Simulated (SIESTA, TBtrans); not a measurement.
# Green-function transport: 1,2-ethanediamine between adatoms on two Au(111) faces, 3 x 3 cell, first of a series, part 4 of 4

The experiment to be met: break-junction conductances of alkanediamines with 2 to 8 carbon atoms on gold decay with β = 0.91 ± 0.03 per methylene group (Single-molecule circuits with well-defined molecular conductance (2006), arXiv cond-mat/0603281). How does the conductance change along a series of junctions, the first being 1,2-ethanediamine between adatoms on two Au(111) faces, 3 x 3 cell? The current runs along the third cell vector; the first and last atoms are layers of the leads.

SIESTA 5.4.2 and TBtrans 5.4.2; LDA, numerical atomic orbitals (DZP, SZP on the leads), PseudoDojo norm-conserving files converted to PSML; Green functions with half-infinite leads (the session's first sound run).

So far, conductance (G₀): step 4 (transmission at zero bias, 86 atoms, case carbon atoms 2) 0.00225; step 6 (89 atoms, case carbon atoms 3) 5.3e-4; step 8 (92 atoms, case carbon atoms 4) 6.1e-5.

## 10. Transmission at zero bias, 98 atoms, case carbon atoms 6

This step: LDA, numerical atomic orbitals (DZP, SZP on the leads), PseudoDojo norm-conserving files converted to PSML; Hamiltonian of the periodic cell between leads' self-energies (TBtrans 5.4.2).

TBT.fdf reads:

```
TS.Voltage 0 eV
TBT.HS DEV.TSHS
%block TBT.k
  4 0 0 0.0
  0 4 0 0.0
  0 0 1 0.0
%endblock TBT.k
%block TBT.Contour.line
  from -1.02 eV to 1.02 eV
  delta 0.04 eV
  method mid-rule
%endblock TBT.Contour.line
TBT.T.Bulk true
TBT.DOS.Gf true
TBT.T.Eig 3
TBT.Elecs.Eta 0.0001 eV
%include DEV.fdf
```

The run is started by

```sh
$ OMP_NUM_THREADS=1 mpirun -n 8 tbtrans TBT.fdf > s3.tbt0.out
```

Output:

```text
[set-up: chosen lines alone; mixer, timer, moment and ruler lines and repeats of a warning are left out throughout]
                           *  WELCOME TO TBtrans  *
reinit: Reading from file TBT.fdf
reinit: System Label: DEV
tbt: Number of transport k-points = 10
tbt: Electronic temperature (reference)             =  300.0000 K
tbt: No applied bias
tbt:           >> Electrodes <<
tbt: >> Left
tbt:   Chemical shift                               =    0.000000 eV
tbt:   Electronic temperature                       =  300.000000 K
[...]
tbt:   Electronic temperature                       =  300.000000 K
tbt:   Electrode self-energy imaginary Eta          =  0.1000E-03 eV
ts:              >> TBtrans contour <<
 Left principal cell is perfect!
 Right principal cell is perfect!
Region (44): [A]-device
  [ 28 -- 71 ]
  [ 1 -- 27 ]
  [ 28 -- 34 ]
  [ 72 -- 98 ]
  [ 54 -- 71 ]
Region (4): [TRI] device region
tbt: [memory] sum of electrode and sparse: 29.249 MB
tbt: Estimated file size of DEV.TBT.nc: 2.253 MB
[...]
Currents (ensure entire Fermi function window):
Left -> Right, V [V] / I [A]:  0.00000     V /  0.00000     A
Left -> Right, V [V] / P [W]:  0.00000     V /  0.00000     W
```

The job ended after 8.6 min (8 MPI ranks of Arm Neoverse N1, shared host; peak memory 0.8 GiB).

One spin. Transmission against energy, zero at the Fermi level:

energy (eV), transmission and a bar from the least value:
```
   -1.000    0.00004 
   -0.920    0.00004 
   -0.880    0.00004 
   -0.800    0.00004 
   -0.720    0.00004 
   -0.640    0.00004 #
   -0.600    0.00004 #
   -0.520    0.00006 #####
   -0.440    0.00007 #########
   -0.360    0.00006 ######
   -0.320    0.00005 ####
   -0.240    0.00005 ####
   -0.160    0.00005 #####
   -0.120    0.00005 #####
   -0.040    0.00006 ######
    0.000    0.00006 ######
    0.040    0.00006 #######
    0.120    0.00007 #########
    0.160    0.00012 #####################
    0.200    0.00015 ##############################
    0.240    0.00012 ######################
    0.320    0.00006 #######
    0.360    0.00005 #####
    0.440    0.00005 ###
    0.520    0.00005 ###
    0.600    0.00005 ###
    0.640    0.00005 ####
    0.720    0.00005 ####
    0.800    0.00005 #####
    0.880    0.00006 ######
    0.920    0.00006 ######
    1.000    0.00007 ########
```

The conductance is 6.0e-5 G0, 0.027 times that of the case carbon atoms 2. At the Fermi level one eigenchannel carries it, with T = 5.9e-5 (means over the transverse mesh). The thermopower is negative, since T(E) rises through the Fermi level.

## 11. Self-consistent junction, 0 V, 104 atoms, case carbon atoms 8

This step: LDA, numerical atomic orbitals (DZP, SZP on the leads), PseudoDojo norm-conserving files converted to PSML; periodic run of the junction (SIESTA 5.4.2).

System of this step: 1,8-octanediamine between adatoms on two Au(111) faces, 3 x 3 cell. The cell holds 104 atoms: 74 Au, 20 H, 2 N and 8 C. Cell: a = 8.846 Å, b = 8.846 Å, c = 34.365 Å, α = 90.0°, β = 90.0°, γ = 60.0°. Regions: left electrode layer, 27 atoms (27 Au); scattering region, 50 atoms (20 Au, 20 H, 2 N and 8 C); right electrode layer, 27 atoms (27 Au). The structure's axis is c.

Changed here: carbon atoms 8.

DEV.fdf reads:

```
SystemLabel DEV
NumberOfAtoms 104
NumberOfSpecies 4
%block ChemicalSpeciesLabel
  1 79 Au
  2 1 H
  3 7 N
  4 6 C
%endblock ChemicalSpeciesLabel
LatticeConstant 1.0 Ang
%block LatticeVectors
  8.845906 0.000000 0.000000
  4.422953 7.660779 0.000000
  0.000000 0.000000 34.364942
%endblock LatticeVectors
AtomicCoordinatesFormat Ang
%block AtomicCoordinatesAndAtomicSpecies
  0.000000 0.000000 1.203775 1
  1.474318 2.553593 1.203775 1
  2.948635 5.107186 1.203775 1
  2.948635 0.000000 1.203775 1
  4.422953 2.553593 1.203775 1
  5.897271 5.107186 1.203775 1
  5.897271 0.000000 1.203775 1
  7.371588 2.553593 1.203775 1
  8.845906 5.107186 1.203775 1
  1.474318 0.851198 3.611326 1
  2.948635 3.404791 3.611326 1
  4.422953 5.958384 3.611326 1
  4.422953 0.851198 3.611326 1
  5.897271 3.404791 3.611326 1
  7.371588 5.958384 3.611326 1
  7.371588 0.851198 3.611326 1
  8.845906 3.404791 3.611326 1
  10.320223 5.958384 3.611326 1
  2.948635 1.702395 6.018877 1
  4.422953 4.255988 6.018877 1
  5.897271 6.809581 6.018877 1
  5.897271 1.702395 6.018877 1
  7.371588 4.255988 6.018877 1
  8.845906 6.809581 6.018877 1
  8.845906 1.702395 6.018877 1
  10.320223 4.255988 6.018877 1
  11.794541 6.809581 6.018877 1
  4.422953 2.553593 8.185672 1
  2.455023 1.403170 8.750409 2
  2.884835 2.073008 9.387012 3
[... 68 atom lines left out ...]
  5.897271 1.702395 33.161167 1
  7.371588 4.255988 33.161167 1
  8.845906 6.809581 33.161167 1
  8.845906 1.702395 33.161167 1
  10.320223 4.255988 33.161167 1
  11.794541 6.809581 33.161167 1
%endblock AtomicCoordinatesAndAtomicSpecies
XC.Functional LDA
XC.Authors PW92
PAO.BasisSize DZP
PAO.EnergyShift 0.01 Ry
PAO.SplitNorm 0.15
Mesh.Cutoff 300 Ry
ElectronicTemperature 300 K
Spin non-polarized
MaxSCFIterations 200
SCF.MustConverge true
SCF.DM.Tolerance 0.0001
SCF.H.Tolerance 0.001 eV
SCF.Mixer.Method Pulay
SCF.Mixer.Weight 0.05
SCF.Mixer.History 10
WriteMullikenPop 1
%block PAO.BasisSizes
  Au SZP
%endblock PAO.BasisSizes
%block kgrid.MonkhorstPack
  4 0 0 0.0
  0 4 0 0.0
  0 0 2 0.0
%endblock kgrid.MonkhorstPack
%block TS.Elecs
  Left
  Right
%endblock TS.Elecs
%block TS.Elec.Left
  HS ELEC.TSHS
  chemical-potential Left
  semi-inf-direction -A3
  electrode-position 1
  bulk false
  Eta 0.0001 eV
  Out-of-core true
  tbt.Out-of-core false
%endblock TS.Elec.Left
%block TS.Elec.Right
  HS ELEC.TSHS
  chemical-potential Right
  semi-inf-direction +A3
  electrode-position end -1
  bulk false
  Eta 0.0001 eV
  Out-of-core true
  tbt.Out-of-core false
%endblock TS.Elec.Right
%block TS.ChemPots
  Left
  Right
%endblock TS.ChemPots
%block TS.ChemPot.Left
  mu V/2
  contour.eq
    begin
      C-Left
      T-Left
    end
%endblock TS.ChemPot.Left
%block TS.Contour.C-Left
  part circle
  from -130.0 eV + V/2 to -10 kT + V/2
  points 40
  method g-legendre
%endblock TS.Contour.C-Left
%block TS.Contour.T-Left
  part tail
  from prev to inf
  points 10
  method g-fermi
%endblock TS.Contour.T-Left
%block TS.ChemPot.Right
  mu -V/2
  contour.eq
    begin
      C-Right
      T-Right
    end
%endblock TS.ChemPot.Right
%block TS.Contour.C-Right
  part circle
  from -130.0 eV - V/2 to -10 kT - V/2
  points 40
  method g-legendre
%endblock TS.Contour.C-Right
%block TS.Contour.T-Right
  part tail
  from prev to inf
  points 10
  method g-fermi
%endblock TS.Contour.T-Right
TS.Elecs.Neglect.Principal true
TS.Contours.Eq.Pole 2.5 eV
%block TS.Contours.nEq
  neq
%endblock TS.Contours.nEq
%block TS.Contour.nEq.neq
  part line
  from -|V|/2 - 5 kT to |V|/2 + 5 kT
  delta 0.02 eV
  method mid-rule
%endblock TS.Contour.nEq.neq
SaveElectrostaticPotential true
DM.UseSaveDM true
SolutionMethod diagon
TS.HS.Save true
```

Atom lines that are left out differ too.

The run is started by

```sh
$ OMP_NUM_THREADS=1 mpirun -n 8 siesta DEV.fdf > s4.scf0.out
```

Output:

```text
[...]
initatomlists: Number of atoms, orbitals, and projectors:    104  1192  2030
siesta: k-grid: Number of k-points = 23
Attempting to read DM from file... Failed...
InitMesh: MESH = 80 x 80 x 360 = 2304000
[...]
iscf     Eharris(eV)        E_KS(eV)     FreeEng(eV)     dDmax    Ef(eV) dHmax(eV)
[...]
scf:   21  -299157.864262  -299157.864260  -299157.916903  0.000018 -2.351809  0.004112
   scf:   22  -299157.864265  -299157.864263  -299157.916910  0.000084 -2.351865  0.001771
   scf:   23  -299157.864263  -299157.864263  -299157.916910  0.000010 -2.351904  0.001495
   scf:   24  -299157.864260  -299157.864262  -299157.916911  0.000037 -2.352037  0.000568
[...]
SCF Convergence by DM+H criterion
max |DM_out - DM_in|         :     0.0000371280
max |H_out - H_in|      (eV) :     0.0005676002
SCF cycle converged after 24 iterations
siesta:         Total = -299157.864262
siesta:         Fermi =      -2.352037
dhscf: Vacuum level (max, mean) =    1.101919    0.138968 eV
Job completed
```

Elapsed: 22 min, on 8 MPI ranks; peak memory 2.2 GiB.

The largest force on an atom between the electrode layers is 3.4 eV/Å, so this geometry lies far from its minimum at this level.

## 12. Transmission at zero bias, 104 atoms, case carbon atoms 8

This step: LDA, numerical atomic orbitals (DZP, SZP on the leads), PseudoDojo norm-conserving files converted to PSML; Hamiltonian of the periodic cell between leads' self-energies (TBtrans 5.4.2).

TBT.fdf is that of step 10.

The run is started by

```sh
$ OMP_NUM_THREADS=1 mpirun -n 8 tbtrans TBT.fdf > s4.tbt0.out
```

Output:

```text
[set-up: chosen lines alone; mixer, timer, moment and ruler lines and repeats of a warning are left out throughout]
                           *  WELCOME TO TBtrans  *
reinit: Reading from file TBT.fdf
reinit: System Label: DEV
tbt: Number of transport k-points = 10
tbt: Electronic temperature (reference)             =  300.0000 K
tbt: No applied bias
tbt:           >> Electrodes <<
tbt: >> Left
tbt:   Chemical shift                               =    0.000000 eV
tbt:   Electronic temperature                       =  300.000000 K
[...]
tbt:   Electronic temperature                       =  300.000000 K
tbt:   Electrode self-energy imaginary Eta          =  0.1000E-03 eV
ts:              >> TBtrans contour <<
 Left principal cell is perfect!
 Right principal cell is perfect!
Region (50): [A]-device
  [ 28 -- 77 ]
  [ 1 -- 27 ]
  [ 28 -- 37 ]
  [ 78 -- 104 ]
  [ 60 -- 77 ]
Region (4): [TRI] device region
tbt: [memory] sum of electrode and sparse: 29.625 MB
tbt: Estimated file size of DEV.TBT.nc: 2.344 MB
[...]
Currents (ensure entire Fermi function window):
Left -> Right, V [V] / I [A]:  0.00000     V /  0.00000     A
Left -> Right, V [V] / P [W]:  0.00000     V /  0.00000     W
```

Run time: 8.6 min. Hardware: 8 MPI ranks; peak memory 0.8 GiB.

One spin. Table of transmission by energy, zero at the Fermi level:

```
energy (eV)  transmission
     -1.000        2.3e-7
     -0.920        2.0e-7
     -0.880        1.9e-7
     -0.800        1.8e-7
     -0.720        1.8e-7
     -0.640        2.0e-7
     -0.600        2.2e-7
     -0.520        3.5e-7
     -0.440        7.1e-7
     -0.360        5.4e-7
     -0.320        4.8e-7
     -0.240        4.9e-7
     -0.160        5.7e-7
     -0.120        6.1e-7
     -0.040        7.3e-7
      0.000        7.9e-7
      0.040        8.7e-7
      0.120        1.1e-6
      0.160        2.5e-6
      0.200        4.3e-6
      0.240        3.2e-6
      0.320        1.6e-6
      0.360        1.3e-6
      0.440        1.2e-6
      0.520        1.3e-6
      0.600        1.4e-6
      0.640        1.4e-6
      0.720        1.6e-6
      0.800        1.8e-6
      0.880        2.1e-6
      0.920        2.3e-6
      1.000        2.8e-6
```

The conductance is 8.1e-7 G0, 3.6e-4 times that of the case carbon atoms 2. The largest eigenchannels at the Fermi level pass 7.5e-7 and 3.5e-8 (means over the transverse mesh). The thermopower is negative, since T(E) rises through the Fermi level.

## 13. Comparing the runs

The runs compared:

```
          case  conductance (G₀)  thermopower (μV/K)
carbon atoms 2          0.002246              -24.61
carbon atoms 3           5.29e-4              -12.89
carbon atoms 4           6.06e-5              -9.379
carbon atoms 6           6.02e-5              -8.898
carbon atoms 8           8.07e-7              -21.85
```

The runs together. Transmission against energy, zero at the Fermi level:

```
energy (eV)  carbon atoms 2  carbon atoms 3  carbon atoms 4  carbon atoms 6  carbon atoms 8
     -1.000          5.2e-4          1.8e-4          4.6e-5          3.5e-5          2.3e-7
     -0.920          5.5e-4          1.8e-4          4.3e-5          3.5e-5          2.0e-7
     -0.800          6.2e-4          1.9e-4          4.0e-5          3.5e-5          1.8e-7
     -0.680          7.4e-4          2.2e-4          3.9e-5          3.6e-5          1.9e-7
     -0.600         0.00102          2.5e-4          4.2e-5          4.1e-5          2.2e-7
     -0.520         0.00184          3.0e-4          4.7e-5          5.5e-5          3.5e-7
     -0.480         0.00225          3.5e-4          4.9e-5          6.7e-5          5.4e-7
     -0.400         0.00165          4.2e-4          4.7e-5          6.7e-5          6.6e-7
     -0.280         0.00128          3.9e-4          4.7e-5          5.0e-5          4.7e-7
     -0.200         0.00143          4.1e-4          5.0e-5          5.1e-5          5.2e-7
     -0.120         0.00166          4.5e-4          5.4e-5          5.4e-5          6.1e-7
      0.000         0.00218          5.2e-4          6.0e-5          5.9e-5          7.9e-7
      0.120         0.00340          6.5e-4          7.1e-5          6.9e-5          1.1e-6
      0.200         0.00810         0.00134          1.4e-4          1.5e-4          4.3e-6
      0.280         0.00287          8.9e-4          9.9e-5          8.3e-5          2.1e-6
      0.400         0.00200          5.3e-4          7.7e-5          4.9e-5          1.3e-6
      0.520         0.00236          5.5e-4          7.8e-5          4.7e-5          1.3e-6
      0.600         0.00276          6.0e-4          8.3e-5          4.8e-5          1.4e-6
      0.680         0.00324          6.6e-4          9.0e-5          5.0e-5          1.5e-6
      0.800         0.00415          7.7e-4          1.0e-4          5.5e-5          1.8e-6
      0.920         0.00536          9.2e-4          1.3e-4          6.0e-5          2.3e-6
      1.000         0.00642         0.00105          1.5e-4          6.6e-5          2.8e-6
```

## 14. Trend over the series

This step: conductance over a series of junctions (SIESTA post-processed).

The members are gathered to read the trend.

Table of conductance by carbon atoms:

```
carbon atoms  conductance (G0 = 2e²/h, a cell)
        2.00                           0.00225
        3.00                            5.3e-4
        4.00                            6.1e-5
        6.00                            6.0e-5
        8.00                            8.1e-7
```

## 15. What came out

```yaml
conductance_carbon_atoms_2: 0.00225 G₀
conductance_carbon_atoms_8: 8.1e-7 G₀
```

The conductance goes from 0.00225 to 8.1e-7 G0 as the number of carbon atoms goes from 2 to 8, falling at every step. Past the first member it decays as exp(−βx) with β = 1.14 per carbon atom, though the points scatter about that line. By hand from the second and last members: ln(5.3e-4 / 8.1e-7) / (8 − 3) = 1.30. Against the measured β, the computed 1.1 is higher; short orbitals and the unrelaxed contacts can both steepen it. The geometry stands as built, unrelaxed; at zero bias the first case bears forces up to 3.4 eV/Å on atoms away from the electrode layers. Semilocal functionals misplace molecular levels, as a rule towards the Fermi level. The lower face lies in the electrode layer itself, so the junction's own Hamiltonian is kept there and the leads enter by their self-energies alone. The transverse mesh and the energy step were not refined, so the conductance is not shown to be converged. Spin-orbit coupling is left out. Of the session's 19 records, 7 are not shown: repeated electrode runs and relaxations, cycles of the same form as earlier ones, some side tests of settings, or summaries that rest on unsound runs.

[Logs are printed without paths, hosts, clocks, repeated set-up lines and the standing remarks that a program may print on its own settings, such as how far it seeks lower states.]

[Hosts, paths, dates, database ids (printed as entryN), source tags and the programs' standing remarks are cut or masked in the printed files.]

[The hand estimate by Mott's formula is printed only where it lies within 25 % of the full integral.]
